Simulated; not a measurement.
# V_Si in SiC (F-43m), charge −2, part 2 of 2

One charge state (−2) of a vacancy in SiC (F-43m), run in a cell of 54 host atoms with 1 Si taken out.

Plane-wave PAW DFT, r2SCAN; relaxation and single points of a defect supercell at fixed charge in a uniform background.

So far: Starting point; Relaxation, r2SCAN.

### Step 3. Single point

Level of this step: plane-wave PAW DFT, r2SCAN; single point of a charged defect supercell on the structure relaxed with r2SCAN; PAW set soft_1.

This run also reports how far each state near the gap is spread.

The input, qm2.point/input.yaml:

```yaml
crystal:
  checkpoint: "../qm2.relax.run"
  host: checkpoint
total_charge: -2
basis:
  ecutwfc: 500
  xc_grid: 2
hamiltonian:
  xc: r2scan
  pseudopotentials: { kind: paw, paw: { folder: soft_1 } }
kpoints:
  mp_grid: { grid: [2, 2, 2], shift: [0.5, 0.5, 0.5] }
scf:
  occupations: { method: fixed }
  max_iter: 80
output:
  forces: true
  eigenvalues: true
  charged_corrections:
    epsilon: 7.06
    static_epsilon: 10.43
    defect_position: [0.333333, 0.666667, 0.666667]
  eigenstates: { localisation: true }
  populations: true
checkpoint:
  read: "../qm2.relax.run"
  write: "../qm2.point.run"
  compress: false
  write_wavefunctions: false
  write_every: 100000
```

Command:

```console
$ dft run input.yaml --threads 8 --pin off --max-ram 15073MiB --backend cpu --events-out ev --progress --plain --runs-dir out
```

Numbers of over 12 decimals in the logs are rounded to 6 here.

The log of the run:

```text
[...]
crystal.checkpoint: the structure is that of <dir>, a `relax` run, at its step 6: its result, under r2scan at a charge of -2 e; 53 atoms read, 0 with a starting moment; crystal.structure_sha256 for this input is
[...]
Crystal: 53 atoms, lattice volume = 509.401 Å³
Basis set: ecut = 500 eV, 12939 PW (Γ), exchange–correlation on 144×144×144 points (8 copies of the dense FFT grid, shifted against one another)
Bands: 160, of which v1, the nominal top of the filled ones, is band 107 counted from 1 (106 counted from 0)
Symmetry: 1 space group operations
[...]
k-points: 4 of 8 (time reversal used)
[...]
Stability of the state it starts from, as read at its close in the unpolarized treatment: not read negative (Ritz values of 1 − χ₀K, real part plus size of imaginary part, from 0.70 to 1.4, by its mixing steps under no symmetry)
[...]
SCF iter   1: F=—  HF=-23392.865986 eV  |F-HF|=—  |Δ(HF+E_count)|=         —  Δρ=1.33e-6  dr2=1.57e-8  dr2_τ=3.51e-10  ethr=2.32e-11  ⟨swp⟩=3.0  Hψ=1493  notcnv=0
[...]
SCF iter   3: F=-23392.865986 eV  HF=-23392.865986 eV  |F-HF|=5.74e-8  |Δ(HF+E_count)|=   7.63e-8  Δρ=2.57e-6  dr2=7.02e-8  dr2_τ=1.78e-9  ethr=7.33e-12  ⟨swp⟩=2.0  Hψ=1825  notcnv=0
SCF 1 converged in 3 iterations: F = -23392.865986 eV  dr2 = 7.02e-8
[...]
SCF converged after 3 iterations
Free energy (F): -23392.865986 eV
[...]
Internal energy: -23392.865986 eV  (E = F + TS)
E sigma→0 (E₀):  -23392.865986 eV
Fermi energy:    11.566118 eV
[...]
--- Forces (eV/Å), atoms counted from 1 ---
  atom   1  Si     0.00189574    -0.00079513     0.00001316
  atom   2  C      0.00027714    -0.00044605    -0.00027599
  [... 2 atoms left out ...]
  atom   5  Si     0.00133249     0.00044410     0.00530618
  [... 12 atoms left out ...]
  atom  18  C     -0.00112868    -0.00131982    -0.00340997
  [... 2 atoms left out ...]
  atom  21  Si     0.00328617     0.00141948     0.00138676
  [... 8 atoms left out ...]
  atom  30  C     -0.00274186     0.00040581    -0.00443481
  atom  31  Si    -0.00059506    -0.00010192     0.00393112
  [... 1 atom left out ...]
  atom  33  Si    -0.00095993    -0.00165962    -0.00193192
  atom  34  C     -0.00450644    -0.00390274    -0.00012805
  atom  35  C     -0.00254993    -0.00063354    -0.00293765
  [... 10 atoms left out ...]
  atom  46  Si     0.00171645    -0.00035788     0.00561543
  [... 5 atoms left out ...]
  atom  52  Si     0.00475177    -0.00019331     0.00211643
  [... 1 atom left out ...]
  max |Σ_I F_I| component: 3.01e-3 eV/Å
--- Charged-cell corrections in eV (Makov–Payne, q = -2.000 e, ε = 7.060 of the electrons, 10.430 with the ions) ---
[...]
E_corr1          = +1.475243  (monopole, q²α_M/2εL)
  F Makov-Payne    = n/a  (the rows are of the electrons' constant alone; dft place-levels tells what screens the charge)
[...]
--- Band table (eV) ---
[...]
[... further k-points left out ...]
--- Löwdin populations: 53 sites ---
  site symbol       q [e]
     0     Si      2.9110
     1      C      5.0415
  [... 2 atoms left out ...]
     4     Si      2.9220
  [... 12 atoms left out ...]
    17      C      4.9349
  [... 2 atoms left out ...]
    20     Si      2.9193
  [... 8 atoms left out ...]
    29      C      4.9205
    30     Si      2.9196
  [... 1 atom left out ...]
    32     Si      2.9197
    33      C      4.9431
    34      C      4.9835
  [... 10 atoms left out ...]
    45     Si      2.9217
  [... 5 atoms left out ...]
    51     Si      2.9170
  [... 1 atom left out ...]
  spilling = 0.011332 (of n_electrons = 214.000000)
```

Elapsed: 22 s, on 8 threads of Arm Neoverse N1, shared host; peak memory 2.2 GiB; 2.8 min of CPU time.

States next to the filling edge at the first k-point, on the run's own zero (eigenstates.tsv). The participation number counts the atoms that a state is spread over, of 53; bands count from 0.

| spin | band | energy (eV) | occupation | participation | largest share on | share |
| --- | --- | --- | --- | --- | --- | --- |
| both | 101 | 9.437 | 2.00 | 32.3 | C35 | 0.07 |
| both | 102 | 9.447 | 2.00 | 32.5 | C35 | 0.07 |
| both | 103 | 9.859 | 2.00 | 36.0 | C51 | 0.04 |
| both | 104 | 9.859 | 2.00 | 36.1 | C14 | 0.04 |
| both | 105 | 11.217 | 2.00 | 4.3 | C35 | 0.46 |
| both | 106 | 11.566 | 2.00 | 5.0 | C34 | 0.36 |
| both | 107 | 11.571 | 0.00 | 5.4 | C30 | 0.37 |
| both | 108 | 13.126 | 0.00 | 48.0 | Si3 | 0.03 |
| both | 109 | 13.131 | 0.00 | 47.7 | Si44 | 0.03 |
| both | 110 | 13.146 | 0.00 | 47.4 | Si40 | 0.03 |
| both | 111 | 13.951 | 0.00 | 45.8 | Si48 | 0.04 |

Löwdin populations of the atoms near the centre, and their excess over far atoms of the same element, which can also hold differences between inequivalent host sites (the log counts sites from 0):

| atom | distance from the centre (Å) | electrons | excess |
| --- | --- | --- | --- |
| C35 | 1.88 | 4.984 | -0.055 |
| C34 | 1.88 | 4.943 | -0.096 |
| C18 | 1.89 | 4.935 | -0.104 |
| C30 | 1.90 | 4.920 | -0.119 |
| Si31 | 2.93 | 2.920 | 0.005 |
| Si5 | 2.93 | 2.922 | 0.007 |
| Si46 | 2.93 | 2.922 | 0.007 |
| Si52 | 2.93 | 2.917 | 0.002 |

From the caveats of place-levels on the r2SCAN run of this state at a 2×2×2 shifted mesh, each cut to its opening words:

- charge −2: it parts from the run that its charge is read beside by 2 carriers, of which the mean alone is read, by its potential at epsilon 7.06, taken for that of held [...]
- charge −2: its alignment with the host at atomic sites is doubtful: the mean over the far sites moves by +0.1229 eV from their farther parts to their nearer, more than [...]
- charge −2: filled levels lie above empty ones at the fixed electron count

### Step 4. Summary of results

| Quantity | Value |
| --- | --- |
| charge | −2 |
| total moment | none, the run has no spin polarisation |
| energy over the lowest state of this charge, uncorrected | 0.53 eV |
| energy gained in the first finished relaxation of this state as set up | 2.28 eV, from the randomly displaced start |
| largest displacement from the ideal sites | 0.07 Å |
| atoms nearest to the centre | C 1.88, C 1.88, C 1.89, C 1.90, Si 2.93, Si 2.93, Si 2.93, Si 2.93, Si 2.94, Si 2.94, Si 2.95, Si 2.95, Si 2.95, Si 2.96 Å |
| states at the filling edge | highest filled above lowest empty |

What this shows: At charge −2 the cell relaxes by 2.28 eV from its start (a figure that depends in part on that start) in its first finished relaxation; after the last one (r2SCAN) atoms stand up to 0.07 Å from the ideal sites. place-levels (r2SCAN) holds charge −2 at 2 μB (lowest) and 0 μB (0.55 eV over the lowest), and puts (−1/−2) at 1.75 eV (with band filling) above the valence top, with a gap of 1.64 eV. Another run of this charge, with another spin or start, lies 0.53 eV lower under r2SCAN at a 2×2×2 shifted mesh, so this is not the ground state. The energy fell by 2.281 eV from the randomly displaced start; against the sites as typed, C30 ends farthest off, by 0.07 Å, once the mean shift is taken out. Under r2SCAN at a 2×2×2 shifted mesh, the highest filled level lies above the lowest empty one, over k-points or spin channels, which fixed occupations don't describe. Limits: the images are only 9.0 Å apart; r2SCAN makes the gap too small and tends to spread out bound carriers.

[Logs are printed without paths, hosts, clocks, repeated set-up lines and the standing remarks that a program may print on its own settings, such as how far it seeks lower states.]

[Hosts, paths, dates, database ids (printed as entryN), source tags and the programs' standing remarks are cut or masked in the printed files.]

[A defect's name tells the site on which it was built; relaxed atoms can leave that site.]

[For some hosts the program warned that the k-mesh of the response run may be too coarse for force constants and the static dielectric constant; such warnings are not shown here.]
